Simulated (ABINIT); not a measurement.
# SnS2 (P-3m1): one start, several treatments of the self-energy

How much does the gap of SnS2 (P-3m1) depend on the approximation to the self-energy?

Calculated with ABINIT 10.8.3; PBE and many-body steps on it, plane waves.

Report form: the programs' logs are mostly left out.

**1. Starting point**

Symmetry: P-3m1, No. 164, trigonal system. The conventional cell has a = 3.646 Å, b = 3.646 Å, c = 5.893 Å, α = 90.00°, β = 90.00°, γ = 120.00°. Sn has 6 S at 2.58 Å nearest. Nearest to S lie 3 Sn at 2.58 Å. Farther neighbours and most contacts between anions are not listed.

 The runs that relaxed it are not among those shown.

**2. Empty states on the mesh, 3×3×2 mesh, 239 bands**

This step: ABINIT 10.8.3; DFT, PBE, plane waves, norm-conserving pseudopotentials.

The sums over transitions need many empty states on a uniform mesh; this step solves for them.

Input file run.abi:

```
acell 3*1.0 Angstrom
rprim 
  3.645599877581 0.000000028408 0.000000000000
  -1.822799963392 3.157182091815 0.000000000000
  0.000000000000 0.000000000000 5.893400000000
ntypat 2
znucl 50 16
natom 3
typat 1 2 2
xred 
  0.000000000000 0.000000000000 0.000000000000
  0.333333333333 0.666666666667 0.252321583226
  0.666666666667 0.333333333333 0.747678416774
pp_dirpath "pseudos"
pseudos "Sn.upf, S.upf"
ecut 38
ngkpt 3 3 2
nshiftk 1
shiftk 0 0 0
kptopt 1
chksymbreak 0
iscf -2
irdden 1
istwfk *1
nband 239
nbdbuf 20
tolwfr 1e-09
nstep 60
prtvol 0
indata_prefix "in"
outdata_prefix "out"
tmpdata_prefix "tmp"
```

On the command line:

```bash
> OMP_NUM_THREADS=1 mpirun -n 4 abinit run.abi > log
```

It took 2.8 min on 4 MPI ranks of Intel Xeon Platinum 8259CL at 2.50GHz (Skylake/Cascade Lake), shared host; peak memory 0.46 GiB.

Numbers from this step:

| Quantity | Value |
| --- | --- |
| gap | 1.875 eV |
| k of the valence top | 0, 0, 0 |
| k of the conduction bottom | 0.3333, 0, 0.5 |
| least direct gap | 1.924 eV |
| k points computed | 6 |
| lowest point of the top converged band, above the valence top | 109.1827 eV |

On this mesh the gap is 1.875 eV.

The density comes from a self-consistent run that is not shown.

**3. Screening, 3×3×2 mesh, 219 bands, screening to 190.5 eV**

The RPA dielectric matrix is built and inverted for each q.

This step: RPA screening on PBE, plane waves, norm-conserving pseudopotentials.

Edit run.abi of step 2 so:

```diff
@@ -21,10 +21,11 @@
 chksymbreak 0
-iscf -2
-irdden 1
 istwfk *1
-nband 239
-nbdbuf 20
-tolwfr 1e-09
-nstep 60
-prtvol 0
+occopt 1
+irdwfk 1
+optdriver 3
+nband 219
+ecuteps 7
+inclvkb 2
+awtr 1
+symchi 1
 indata_prefix "in"
```

Elapsed: 64 s, on 4 MPI ranks; peak memory 1.2 GiB; 4.3 min of CPU time.

Numbers from this step:

```
ε∞ with local fields, on this mesh, along the program's q direction : 11.40
the same without local fields                                       : 13.27
plasma frequency                                                    : 26.29 eV
plane waves in the screening matrix                                 : 391
```

Local fields lower ε∞ by 14 %. On a Γ-centred mesh this coarse the value itself is usually too large, while a short band sum pulls it down.

**4. G0W0, Godby-Needs plasmon pole**

The self-energy is evaluated for the states that the input lists, and the levels follow from it, in one-shot runs by the linearised quasiparticle equation.

This step: G0W0 on PBE, plane waves, norm-conserving pseudopotentials.

Edit run.abi of step 3 so:

```diff
@@ -24,8 +24,17 @@
 irdwfk 1
-optdriver 3
+optdriver 4
 nband 219
+gwcalctyp 0
+ecutsigx 38
+symsigma 1
+nkptgw 2
+kptgw 
+  0.0000000000 0.0000000000 0.0000000000
+  0.3333333333 0.0000000000 0.5000000000
+bdgw 
+  15 19
+  16 19
 ecuteps 7
-inclvkb 2
-awtr 1
-symchi 1
+irdscr 1
+ppmodel 1
 indata_prefix "in"
```

Elapsed: 41 s, on 4 MPI ranks; peak memory 1.2 GiB.

This step gave:

* G0W0 gap on the points computed: 2.767 eV
* starting gap on the mesh: 1.875 eV
* k of the valence top: 0, 0, 0
* k of the conduction bottom: 0.3333, 0, 0.5
* Z at the valence top: 0.771
* Z at the conduction bottom: 0.793
* least direct G0W0 gap on the computed points: 2.837 eV

The gap on the mesh goes from 1.87 eV to 2.77 eV, a correction of +0.89 eV.

**5. G0W0, Hybertsen-Louie plasmon pole**

Edit run.abi of step 4 so:

```diff
@@ -38,3 +38,3 @@
 irdscr 1
-ppmodel 1
+ppmodel 2
 indata_prefix "in"
```

The job ended after 42 s (4 MPI ranks; peak memory 1.1 GiB; 2.8 min of CPU time).

This step gave:

- G0W0 gap on the points computed: 2.739 eV
- starting gap on the mesh: 1.875 eV
- k of the valence top: 0, 0, 0
- k of the conduction bottom: 0.3333, 0, 0.5
- Z at the valence top: 0.837
- Z at the conduction bottom: 0.846
- least direct G0W0 gap on the computed points: 2.832 eV

Against G0W0 in ABINIT (3×3×2 mesh, 219 bands, screening to 190.5 eV, Godby-Needs plasmon pole), the gap moves by −0.028 eV.

**6. G0W0, von der Linden-Horsch plasmon pole**

Edit run.abi of step 5 so:

```diff
@@ -38,3 +38,3 @@
 irdscr 1
-ppmodel 2
+ppmodel 3
 indata_prefix "in"
```

Wall time 21 s (4 MPI ranks); peak memory 1.1 GiB; 81 s of CPU time.

This step gave:

```yaml
g0w0_gap_on_the_points_computed: 2.858 eV
starting_gap_on_the_mesh: 1.875 eV
k_of_the_valence_top: 0, 0, 0
k_of_the_conduction_bottom: 0.3333, 0, 0.5
least_direct_g0w0_gap_on_the_computed_points: 2.916 eV
```

Against G0W0 in ABINIT (3×3×2 mesh, 219 bands, screening to 190.5 eV, Godby-Needs plasmon pole), the gap moves by +0.091 eV.

**7. G0W0, Engel-Farid plasmon pole**

Edit run.abi of step 6 so:

```diff
@@ -38,3 +38,3 @@
 irdscr 1
-ppmodel 3
+ppmodel 4
 indata_prefix "in"
```

It took 19 s on 4 MPI ranks; peak memory 1.1 GiB; 75 s of CPU time.

Numbers from this step:

```
G0W0 gap on the points computed              : 2.765 eV
starting gap on the mesh                     : 1.875 eV
k of the valence top                         : 0, 0, 0
k of the conduction bottom                   : 0.3333, 0, 0.5
least direct G0W0 gap on the computed points : 2.795 eV
```

Against G0W0 in ABINIT (3×3×2 mesh, 219 bands, screening to 190.5 eV, Godby-Needs plasmon pole), the gap moves by −0.002 eV.

**8. One-shot Hartree-Fock**

This step: one-shot Hartree-Fock on PBE, plane waves, norm-conserving pseudopotentials.

Edit run.abi of step 7 so:

```diff
@@ -25,4 +25,4 @@
 optdriver 4
-nband 219
-gwcalctyp 0
+nband 21
+gwcalctyp 5
 ecutsigx 38
@@ -36,5 +36,4 @@
   16 19
-ecuteps 7
-irdscr 1
-ppmodel 4
+ixc_sigma 40
+fftgw 31
 indata_prefix "in"
```

It took 4.2 s on 4 MPI ranks; peak memory 0.49 GiB; 16 s of CPU time.

This step gave:

- quasiparticle gap on the points computed: 8.329 eV
- starting gap on the mesh: 1.875 eV
- k of the valence top: 0, 0, 0
- k of the conduction bottom: 0.3333, 0, 0.5
- least direct quasiparticle gap on the computed points: 8.687 eV

Against G0W0 in ABINIT (3×3×2 mesh, 219 bands, screening to 190.5 eV, Godby-Needs plasmon pole), the gap moves by +5.562 eV.

**9. Screening, 3×3×2 mesh, 219 bands, screening to 190.5 eV**

This step: RPA screening on PBE, plane waves, norm-conserving pseudopotentials.

Edit run.abi of step 8 so:

```diff
@@ -24,16 +24,11 @@
 irdwfk 1
-optdriver 4
-nband 21
-gwcalctyp 5
-ecutsigx 38
-symsigma 1
-nkptgw 2
-kptgw 
-  0.0000000000 0.0000000000 0.0000000000
-  0.3333333333 0.0000000000 0.5000000000
-bdgw 
-  15 19
-  16 19
-ixc_sigma 40
-fftgw 31
+optdriver 3
+nband 219
+ecuteps 7
+inclvkb 2
+awtr 1
+symchi 1
+gwcalctyp 1
+nfreqre 0
+nfreqim 16
 indata_prefix "in"
```

It took 4.3 min on 4 MPI ranks; peak memory 1.3 GiB.

This step gave:

| Quantity | Value |
| --- | --- |
| ε∞ with local fields, on this mesh, along the program's q direction | 11.40 |
| the same without local fields | 13.27 |
| plasma frequency | 26.29 eV |
| plane waves in the screening matrix | 391 |

**10. G0W0, analytic continuation**

This step: G0W0 on PBE, plane waves, norm-conserving pseudopotentials.

Edit run.abi of step 9 so:

```diff
@@ -24,11 +24,18 @@
 irdwfk 1
-optdriver 3
+optdriver 4
 nband 219
+gwcalctyp 1
+ecutsigx 38
+symsigma 1
+nkptgw 2
+kptgw 
+  0.0000000000 0.0000000000 0.0000000000
+  0.3333333333 0.0000000000 0.5000000000
+bdgw 
+  15 19
+  16 19
 ecuteps 7
-inclvkb 2
-awtr 1
-symchi 1
-gwcalctyp 1
-nfreqre 0
-nfreqim 16
+irdscr 1
+nomegasi 12
+omegasimax 25 eV
 indata_prefix "in"
```

Elapsed: 38 s, on 4 MPI ranks; peak memory 1.6 GiB; 2.5 min of CPU time.

This step gave:

* G0W0 gap on the points computed: 2.640 eV
* starting gap on the mesh: 1.875 eV
* k of the valence top: 0, 0, 0
* k of the conduction bottom: 0.3333, 0, 0.5
* least direct G0W0 gap on the computed points: 2.697 eV

Against G0W0 in ABINIT (3×3×2 mesh, 219 bands, screening to 190.5 eV, Godby-Needs plasmon pole), the gap moves by −0.127 eV.

**11. Side by side**

Times are wall times on 4 MPI ranks of Intel Xeon Platinum 8259CL at 2.50GHz (Skylake/Cascade Lake), shared host, good to a factor of about two. A run's time includes the screening step that it read.

| run | mesh | bands | screening cutoff (eV) | DFT gap (eV) | gap on the mesh (eV) | direct (eV) | ε∞ used | time |
| --- | --- | --- | --- | --- | --- | --- | --- | --- |
| G0W0, Godby-Needs plasmon pole | 3×3×2 | 219 | 190.5 | 1.875 | 2.767 | 2.837 | 11.40 | 1.8 min |
| G0W0, Hybertsen-Louie plasmon pole | 3×3×2 | 219 | 190.5 | 1.875 | 2.739 | 2.832 | 11.40 | 1.8 min |
| G0W0, von der Linden-Horsch plasmon pole | 3×3×2 | 219 | 190.5 | 1.875 | 2.858 | 2.916 | 11.40 | 85 s |
| G0W0, Engel-Farid plasmon pole | 3×3×2 | 219 | 190.5 | 1.875 | 2.765 | 2.795 | 11.40 | 83 s |
| one-shot Hartree-Fock | 3×3×2 | - | - | 1.875 | 8.329 | 8.687 | - | 4.2 s |
| G0W0, analytic continuation | 3×3×2 | 219 | 190.5 | 1.875 | 2.640 | 2.697 | 11.40 | 4.9 min |

**12. Summary of results**

- G0W0, Godby-Needs plasmon pole: 2.767 eV
- G0W0, Hybertsen-Louie plasmon pole: 2.739 eV
- G0W0, von der Linden-Horsch plasmon pole: 2.858 eV
- G0W0, Engel-Farid plasmon pole: 2.765 eV
- one-shot Hartree-Fock: 8.329 eV
- G0W0, analytic continuation: 2.640 eV
- known limits: not at the basis limit; no spin-orbit coupling; coarse k mesh

In words: G0W0, Hybertsen-Louie plasmon pole: −0.028 eV against G0W0, Godby-Needs plasmon pole. G0W0, von der Linden-Horsch plasmon pole: +0.091 eV against G0W0, Godby-Needs plasmon pole. G0W0, Engel-Farid plasmon pole: −0.002 eV against G0W0, Godby-Needs plasmon pole. One-shot Hartree-Fock: +5.562 eV against G0W0, Godby-Needs plasmon pole. G0W0, analytic continuation: −0.127 eV against G0W0, Godby-Needs plasmon pole. Bare exchange alone opens the gap to 8.33 eV; against G0W0, correlation takes back 5.56 eV. Bands and cutoff are finite, so the gap is not at the basis limit. The miss can reach some tenths of an eV and take either sign; the mesh is an error of its own. In the G0W0 runs levels were corrected at 2 k points alone, so a gap called «on the mesh» is the least over those, and an edge elsewhere would be missed. The 3×3×2 mesh is coarse for this cell, which bears on the long-range parts of exchange and screening. The many-body steps are scalar-relativistic: spin-orbit coupling is not in them.

[Paths, hosts, dates, memory and timing lines, banners, echoed tables and standing remarks are left out of the program output.]

[Logs are printed without paths, hosts, clocks, repeated set-up lines and the standing remarks that a program may print on its own settings, such as how far it seeks lower states.]

[Runs of the session that timed out or met a known fault of the program may be left out.]

[Hosts, paths, dates, database ids (printed as entryN), source tags and the programs' standing remarks are cut or masked in the printed files.]

[G0W0 gaps are taken among the corrected bands and points alone; a level outside them can change the order at an edge.]

[Where the unnamed code stands beside ABINIT at settings called matched, ABINIT's density can come from a denser mesh and the files from another edition; pairs whose starting gaps differed by over 0.03 eV were left out, so agreement reads better than it is.]
